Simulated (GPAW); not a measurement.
# Bands by layer and vacuum level of monolayer PtTeSe, part 4 of 5

How far below the vacuum do the levels of monolayer PtTeSe lie, and where along the normal do they sit? Spin–orbit coupling is left out of the bands unless a step names it.

GPAW 26.7.0; DFT, LDA, PAW datasets of GPAW, plane waves, scalar-relativistic.

So far, gap on the k-mesh (eV): step 3 (relaxing the atoms) 0.940.

**4. Layer-resolved bands, DOS and potential (continued)**

States with weight above 0.08 nearest the zero at K of the zone, within the window kept, -6.3 to 4.5 eV (levels that the program groups as degenerate share a row):

```
E (eV)  weight, total  weight, top  weight, middle  weight, bottom
 -5.23           1.00         0.45            0.37            0.05
 -4.91           1.00         0.04            0.34            0.48
 -3.65           1.00         0.05            0.56            0.34
 -3.63           1.00         0.39            0.51            0.06
 -3.03           1.00         0.28            0.46            0.12
 -2.22           1.00         0.31            0.10            0.49
 -1.51           1.00         0.38            0.42            0.11
 -1.36           1.00         0.10            0.44            0.36
  1.08           1.00         0.47            0.23            0.22
  1.77           1.00         0.21            0.27            0.44
```

States with weight above 0.08 nearest the zero at Γ of the zone, within the window kept, -6.3 to 4.5 eV (levels that the program groups as degenerate share a row):

```
E (eV)  weight, total  weight, top  weight, middle  weight, bottom
 -5.38           2.00         0.25            1.15            0.35
 -5.05           1.00         0.30            0.40            0.26
 -3.22           2.00         0.20            1.21            0.23
 -1.53           1.00         0.45            0.17            0.23
 -0.55           1.00         0.18            0.32            0.39
 -0.17           2.00         0.59            0.32            0.89
  2.69           2.00         1.00            0.32            0.55
  3.84           1.00         0.43            0.16            0.29
```

States with weight above 0.08 nearest the zero at M of the zone, within the window kept, -6.3 to 4.5 eV (levels that the program groups as degenerate share a row):

```csv
E (eV),"weight, total","weight, top","weight, middle","weight, bottom"
-4.12,1.00,0.50,0.34,0.08
-3.87,1.00,0.12,0.27,0.52
-2.89,1.00,0.08,0.78,0.04
-2.77,1.00,0.10,0.68,0.12
-2.31,1.00,0.34,0.36,0.17
-2.25,1.00,0.26,0.28,0.35
-1.38,1.00,0.29,0.24,0.41
1.95,1.00,0.28,0.34,0.26
2.45,1.00,0.45,0.12,0.36
3.80,1.00,0.40,0.29,0.24
```

The largest force component on a free atom is 0.012 eV/Å, so the atoms are at rest for these settings too.

**5. Constant-energy maps**

Analysers record intensity over the zone at fixed energy, so the same weights are taken on a square grid of wave vectors.

File run.py:

```python
import json
import numpy as np
from ase import Atoms
from ase.parallel import paropen
from gpaw import GPAW, PW, FermiDirac, Mixer, MixerDif, setup_paths

atoms = Atoms(['Te', 'Pt', 'Se'],
              cell=[[3.907667, 0.0, 0.0], [-1.953834, 3.384139, 0.0], [0.0, 0.0, 17.659005]],
              scaled_positions=[[1e-06, 2e-06, 0.57179], [0.333333, 0.666666, 0.496981], [0.666666, 0.333332, 0.427802]],
              pbc=(True, True, False))
params = dict(mode=PW(420),
              xc='LDA',
              kpts={'size': (12, 12, 1), 'gamma': True},
              occupations=FermiDirac(0.05),
              nbands=-8,
              maxiter=200,
              txt='gs.txt',
              mixer=Mixer(0.05, 8, 80),
              poissonsolver={'dipolelayer': 'xy'})
atoms.calc = calc = GPAW(**params)
atoms.get_potential_energy()
ef = calc.get_fermi_level()
nk, ns = len(calc.get_ibz_k_points()), calc.get_number_of_spins()
out = dict(free=atoms.get_potential_energy(force_consistent=True), ef=ef, nel=calc.get_number_of_electrons(), cell=atoms.cell[:], frac=atoms.get_scaled_positions(wrap=False),
           eig=[[calc.get_eigenvalues(k, s) for k in range(nk)] for s in range(ns)], forces=atoms.get_forces(apply_constraint=False))
out['v'] = calc.get_electrostatic_potential().mean(axis=(0, 1))
kpts = [[0.284165, -0.262014, 0.0], [0.343818, -0.29184, 0.0], [0.403471, -0.321667, 0.0], [0.463124, -0.351493, 0.0], ..., [0.0, 0.0, 0.0]]  # list cut here
bands = calc.fixed_density(kpts=kpts, symmetry='off', txt='bands.txt', convergence={'bands': -2})
out['band_e'] = [[bands.get_eigenvalues(k, s) for k in range(len(kpts))] for s in range(ns)]
bands.write('bands.gpw', mode='all')
with paropen('out.json', 'w') as f:
    json.dump(out, f, default=lambda a: a.tolist())
```

Run with:

```
> OMP_NUM_THREADS=1 mpirun -n 4 gpaw python run.py > run.log
```

Numbers of over 12 decimals in the logs are rounded to 6 here.

The program printed:

```text
__  _  _
 | _ |_)|_||  |
 |__||  | ||/\| - 26.7.0

units:  Angstrom and eV
cores:  4
OpenMP: True

Versions:

Paths:

Git-hashes:

OMP_NUM_THREADS: 1

Environment variables:
  GPAW_CPUPY:          False
  GPAW_DEBUG:          False
  GPAW_MPI_BACKEND:    cgpaw
  GPAW_MPI_OPTIONS:    None
  GPAW_NO_C_EXTENSION: False
  GPAW_NO_GPU_MPI:     False
  GPAW_TRACE:          False
  GPAW_USE_GPUS:       False

Input parameters:
  mode=PW(ecut=420.0),
  kpts=MonkhorstPack(size=(12, 12, 1), gamma=True),
  maxiter=200,
  mixer=Pulay(name='pulay', nmaxold=8, beta=0.05, weight=80, sigma=0.015, g_ss=None),
  nbands=-8,
  occupations=Occupations(name='fermi-dirac', width=0.05, fixmagmom=False),
  poissonsolver=PoissonSolver(dipolelayer='xy'),
  xc=XC(name='LDA')

Diagonalizing LCAO Hamiltonian
Converting LCAO to pw mode

       TePt

             Se

Atoms  # Å, Bohr magnetons
|   | symbol |         x |        y |         z |    initial magnetic moments |
|---|--------|-----------|----------|-----------|-----------------------------|
| 0 |     Te | -0.000000 | 0.000007 | 10.097242 | ( 0.0000,  0.0000,  0.0000) |
| 1 |     Pt | -0.000000 | 2.256090 |  8.776190 | ( 0.0000,  0.0000,  0.0000) |
| 2 |     Se |  1.953833 | 1.128042 |  7.554558 | ( 0.0000,  0.0000,  0.0000) |

Unit cell  # Å
| periodic |         x |        y |         z |   lengths |     angles |
|----------|-----------|----------|-----------|-----------|------------|
|      yes |  3.907667 | 0.000000 |  0.000000 |  3.907667 |  90.000000 |
|      yes | -1.953834 | 3.384139 |  0.000000 |  3.907667 |  90.000000 |
|       no |  0.000000 | 0.000000 | 17.659005 | 17.659005 | 120.000006 |

Number of symmetries: 1
Symmetry operations  # r_c * U_cc + t_c -> r_c
|   | kind |            matrix            |
|---|------|------------------------------|
| 0 |  E   |  1, 0, 0,  0, 1, 0,  0, 0, 1 |

BZ-sampling:
  Number of BZ points: 144
  Number of IBZ points: 74

  Monkhorst-Pack size: [12, 12, 1]
  Monkhorst-Pack shift: [0.041667, 0.041667, 0.0]

K-points  # in reciprocal-cell coordinates
|     |                                coordinates |     weight |
|-----|--------------------------------------------|------------|
|   0 | ( -0.00000000,  -0.00000000,   0.00000000) | 0.00694444 |
|   1 | ( -0.00000000,   0.08333333,   0.00000000) | 0.01388889 |
|   2 | ( -0.00000000,   0.16666667,   0.00000000) | 0.01388889 |
|   3 | ( -0.00000000,   0.25000000,   0.00000000) | 0.01388889 |
|   4 | ( -0.00000000,   0.33333333,   0.00000000) | 0.01388889 |
|   5 | ( -0.00000000,   0.41666667,   0.00000000) | 0.01388889 |
|   6 | ( -0.00000000,   0.50000000,   0.00000000) | 0.00694444 |
|   7 | (  0.08333333,  -0.41666667,   0.00000000) | 0.01388889 |
|   8 | (  0.08333333,  -0.33333333,   0.00000000) | 0.01388889 |
|   9 | (  0.08333333,  -0.25000000,   0.00000000) | 0.01388889 |
| ... |                                            |            |
|  73 | (  0.50000000,   0.50000000,   0.00000000) | 0.00694444 |

Plane wave coefficients: 4643
Cutoff: 420.0 eV

Spin-components: 1 (collinear spins)
Bands:           22
Projectors:      16
Spin-degeneracy: 2
Datatype:        complex128

  Storage: CPU
  Wave functions: 120_940_864 bytes (30_235_216 per core)
  Projectors: 153_924_736 bytes (38_481_184 per core)

Parallelization:
  kpt:    4
  domain: 1
  band:   1

Density:
  Valence electrons: 28.0
  Components: 1
  Grid points: [20 20 84]
  Charge: 0.0  # |e|

Potential:
  Grid points: [20 20 84]

species:
  Te:
    name:    Tellurium
    Z:       52.0
    valence: 6
    core:    46
    charge:  0.0  # [|e|]
    file:    Te.LDA.gz
    compensation charges:
      type: gauss
      rc: 0.36  # [Å]
      lmax: 2
    cutoffs:
      filter: 2.09  # [Å]
      core: 3.17  # [Å]
    projectors
    | kind |    occ | energy [eV] | rcut [Å] |
    |------|--------|-------------|----------|
    |   5s |  2.000 |     -15.337 |    1.180 |
    |   5p |  4.000 |      -6.113 |    1.196 |
    |    s |        |      11.875 |    1.180 |
    |    p |        |      21.098 |    1.196 |
    |    d |        |       0.000 |    1.238 |

    Using partial waves for Te as LCAO basis

  Pt:
    name:    Platinum
    Z:       78.0
    valence: 16
    core:    62
    charge:  0.0  # [|e|]
    file:    Pt.LDA.gz
    compensation charges:
      type: gauss
      rc: 0.41  # [Å]
      lmax: 2
    cutoffs:
      filter: 2.26  # [Å]
      core: 2.26  # [Å]
    projectors
    | kind |    occ | energy [eV] | rcut [Å] |
    |------|--------|-------------|----------|
    |   6s |  1.000 |      -5.930 |    1.307 |
    |   5p |  6.000 |     -56.318 |    1.371 |
    |   6p |  0.000 |      -0.962 |    1.371 |
    |   5d |  9.000 |      -6.387 |    1.307 |
    |    s |        |      21.281 |    1.307 |
    |    d |        |      20.825 |    1.307 |

    Using partial waves for Pt as LCAO basis

  Se:
    name:    Selenium
    Z:       34.0
    valence: 6
    core:    28
    charge:  0.0  # [|e|]
    file:    Se.LDA.gz
    compensation charges:
      type: gauss
      rc: 0.27  # [Å]
      lmax: 2
    cutoffs:
      filter: 1.77  # [Å]
      core: 2.67  # [Å]
    projectors
    | kind |    occ | energy [eV] | rcut [Å] |
    |------|--------|-------------|----------|
    |   4s |  2.000 |     -17.472 |    0.847 |
    |   4p |  4.000 |      -6.656 |    1.005 |
    |    s |        |       9.739 |    0.847 |
    |    p |        |      20.555 |    1.005 |
    |    d |        |       0.000 |    0.847 |

    Using partial waves for Se as LCAO basis

Reference energy: -750751.418653  # eV

eigensolver:
  PPCG
  Converge bands: occupied
  niter=2

density mixing:
  Pulay-Mixer
  Linear mixing parameters: 0.05
  Old densities: 8
  Fourier metric: weight=80, sigma=0.015

occupation numbers:
  Fermi-Dirac:
    width: 0.0500  # eV

<gpaw.new.pw.poisson.DipoleLayerPWPoissonSolver object at 0x6b9c202c290>
xc functional:
  name: None

Initialization done in: 1.613 s

convergence criteria:
- Maximum [total energy] change in last 3 cyles: 0.0005 eV / valence electron
- Maximum integral of absolute [dens]ity change: 0.0001 electrons / valence electron
- Maximum integral of absolute [eigenst]ate change: 4e-08 eV^2 / valence electron
maximum number of iterations: 200

SCF iterations
|iter     |     time |      energy | eigst |  dens |
|---------|----------|-------------|-------|-------|
|iter:   1|       0s |  -17.613200 | +0.20 |       |
|iter:   2|       1s |  -17.327823 | -1.42 | -1.10 |
|iter:   3|       1s |  -16.886847 | -1.45 | -1.16 |
|iter:   4|       2s |  -16.842040 | -1.97 | -1.38 |
|iter:   5|       3s |  -16.818657 | -3.30 | -1.49 |
|iter:   6|       4s |  -16.721375 | -2.59 | -1.52 |
|iter:   7|       4s |  -16.718361 | -3.67 | -2.07 |
|iter:   8|       5s |  -16.710660c| -3.38 | -2.11 |
|iter:   9|       6s |  -16.710502c| -4.38 | -2.66 |
|iter:  10|       7s |  -16.710156c| -4.39 | -2.74 |
|iter:  11|       7s |  -16.710147c| -5.31 | -3.33 |
|iter:  12|       8s |  -16.710153c| -5.78 | -3.48 |
|iter:  13|       9s |  -16.710154c| -6.12 | -3.84 |
|iter:  14|      10s |  -16.710154c| -6.91 | -4.45c|
|iter:  15|      10s |  -16.710155c| -6.97 | -4.43c|
|iter:  16|      11s |  -16.710155c| -7.55c| -4.97c|

Converged in 16 steps
SCF loop duration: 11.679 s (0.730 s/step)
Energy contributions relative to reference atoms: (reference = -750751.418653)

Energy contributions:
  Kinetic:           3.348878
  Coulomb:          -5.452464
  Zero:             -0.549764
  External:          0.000000
  Xc:              -14.056799
  Entropy:          -0.000013
  Spinorbit:         0.000000
  ----------------------------
  Free energy:     -16.710161
  Extrapolated:    -16.710155

dipole moment: (-8.498023, -14.433252, 0.054030)  # |e|*Ang

Fermi level: -1.260
Eigenvalues  # (at kpt = [-0.000, -0.000, 0.000])
| band index |      eig [eV] | occ [0-2] |
|------------|---------------|-----------|
|          0 |       -54.818 |     2.000 |
|        ... |               |           |
|          6 |        -7.132 |     2.000 |
|          7 |        -6.804 |     2.000 |
|          8 |        -4.972 |     2.000 |
|          9 |        -4.971 |     2.000 |
|         10 |        -3.278 |     2.000 |
|         11 |        -2.303 |     2.000 |
|         12 |        -1.921 |     2.000 |
|         13 |        -1.921 |     2.000 |
|         14 |         0.943 |     0.000 |
|         15 |         0.943 |     0.000 |
|         16 |         2.092 |     0.000 |
|         17 |         3.120 |     0.000 |
|         18 |         3.397 |     0.000 |
|         19 |         3.877 |     0.000 |
|         20 |         4.900 |     0.000 |
|         21 |         5.297 |     0.000 |

Gap: 0.940 eV
Transition (v -> c):
  (s=0, k=25, n=13, [0.17, 0.08, 0.00]) -> (s=0, k=33, n=14, [0.25, -0.25, 0.00])
Direct/indirect transitions are different
Direct gap: 1.082 eV
Transition at: (s=0, k=36, n=13, [0.25, -0.00, 0.00])
vacuum-level: 3.726  # V
Workfunctions: 4.614, 5.356 eV (top, bottom)

Forces  # eV/Ang
|        x |        y |        z |
|----------|----------|----------|
|  0.00000 |  0.00001 | -0.01154 |  # Te   0
| -0.00000 | -0.00002 |  0.00150 |  # Pt   1
| -0.00000 |  0.00001 |  0.00997 |  # Se   2

Force computation time: 0.066  # s

timing:  # [seconds]
  Total:  34.932  # ━━━━━━━━━━━━━━━━━━━━━━━━━━━━━━━━━━━━━━━━━━━━━━━━━━━━━━━━━
  Init:    1.374  # ━━
  SCF:    11.679  # ━━━━━━━━━━━━━━━━━━━
  Forces:  0.066  #

Max RSS: 402.758  # MiB
```

It took 36 s on 4 MPI ranks of AMD EPYC 9R45, shared host.

Numbers from this step:

| Item | Value |
| --- | --- |
| ionisation potential, upper face | 5.104 eV |
| upper vacuum level less the lowest empty level (Kohn–Sham affinity) | 4.164 eV |
| ionisation potential, lower face | 5.846 eV |

A(k, E = +0.00 eV), top over kx and ky. Zero: valence-band maximum; centre [0, 0, 0]; axes [1, 0, 0], [0, 1, 0].

Values in eV⁻¹, 12 rows by 16 columns, each cell a mean:
```
0.30 0.06 0.02 0.02 0.02 0.02 0.02 0.01 0.01 0.02 0.02 0.02 0.02 0.02 0.06 0.30
0.83 0.16 0.03 0.02 0.02 0.02 0.01 0.01 0.01 0.01 0.02 0.02 0.02 0.03 0.16 0.83
0.14 0.03 0.02 0.01 0.02 0.03 0.03 0.02 0.02 0.03 0.03 0.02 0.01 0.02 0.03 0.14
0.04 0.01 0.01 0.01 0.02 0.17 0.48 0.33 0.33 0.48 0.17 0.02 0.01 0.01 0.01 0.04
0.03 0.01 0.01 0.02 0.05 0.48 0.85 0.53 0.53 0.85 0.48 0.05 0.02 0.01 0.01 0.03
0.02 0.02 0.02 0.06 0.43 0.81 0.29 0.28 0.28 0.29 0.81 0.43 0.06 0.02 0.02 0.02
0.02 0.02 0.02 0.06 0.43 0.81 0.29 0.28 0.28 0.29 0.81 0.43 0.06 0.02 0.02 0.02
0.03 0.01 0.01 0.02 0.05 0.48 0.85 0.53 0.53 0.85 0.48 0.05 0.02 0.01 0.01 0.03
0.04 0.01 0.01 0.01 0.02 0.17 0.48 0.33 0.33 0.48 0.17 0.02 0.01 0.01 0.01 0.04
0.14 0.03 0.02 0.01 0.02 0.03 0.03 0.02 0.02 0.03 0.03 0.02 0.01 0.02 0.03 0.14
0.83 0.16 0.03 0.02 0.02 0.02 0.01 0.01 0.01 0.01 0.02 0.02 0.02 0.03 0.16 0.83
0.30 0.06 0.02 0.02 0.02 0.02 0.02 0.01 0.01 0.02 0.02 0.02 0.02 0.02 0.06 0.30
```
Columns: kx (Å⁻¹) from -1.15 to 1.15; rows upwards: ky (Å⁻¹) from -1.15 to 1.15.

A(k, E = -0.50 eV), top over kx and ky. Zero: valence-band maximum; centre [0, 0, 0]; axes [1, 0, 0], [0, 1, 0].

Ten even steps from '_' (0.01 eV⁻¹) to '@' (1.56 eV⁻¹):
```
..%%______________..__________..______________%%..
____**..__________________________________..**____
____..==__________________________________==..____
____..--__________________________________--..____
__..++______________________________________++..__
..==____________..==..______..==..____________==..
++____________..==....==%%==....==..____________++
##____________--..______________..--____________##
--____________**______::++::______**____________--
____________..++__..%%**++**%%..__++..____________
__________..**__..####@@@@@@####..__**..__________
__________++____::++@@##**##@@++::____++__________
________::..____::##%%**==**%%##::____..::________
__________++____::++@@##**##@@++::____++__________
__________..**__..####@@@@@@####..__**..__________
____________..++__..%%**++**%%..__++..____________
--____________**______::++::______**____________--
##____________--..______________..--____________##
++____________..==....==%%==....==..____________++
..==____________..==..______..==..____________==..
__..++______________________________________++..__
____..--__________________________________--..____
____..==__________________________________==..____
____**..__________________________________..**____
..%%______________..__________..______________%%..
```
Columns: kx (Å⁻¹) from -1.15 to 1.15; rows upwards: ky (Å⁻¹) from -1.15 to 1.15.

In the map at +0.00 eV the intensity peaks 0.48 Å⁻¹ from the map's centre (the map runs past the first zone), and 11 % of the points pass 30 % of that peak; the grid step of 0.10 Å⁻¹ is coarse against sharp contours.

[end of part 4 of 5]

[Logs are printed without paths, hosts, clocks, repeated set-up lines and the standing remarks that a program may print on its own settings, such as how far it seeks lower states.]

[Hosts, paths, dates, database ids (printed as entryN), source tags and the programs' standing remarks are cut or masked in the printed files.]

[Maps of the electrostatic potential energy from the unnamed code leave out the sawtooth potential of an applied field or a dipole correction, so their vacuum need not be flat; work functions include it.]
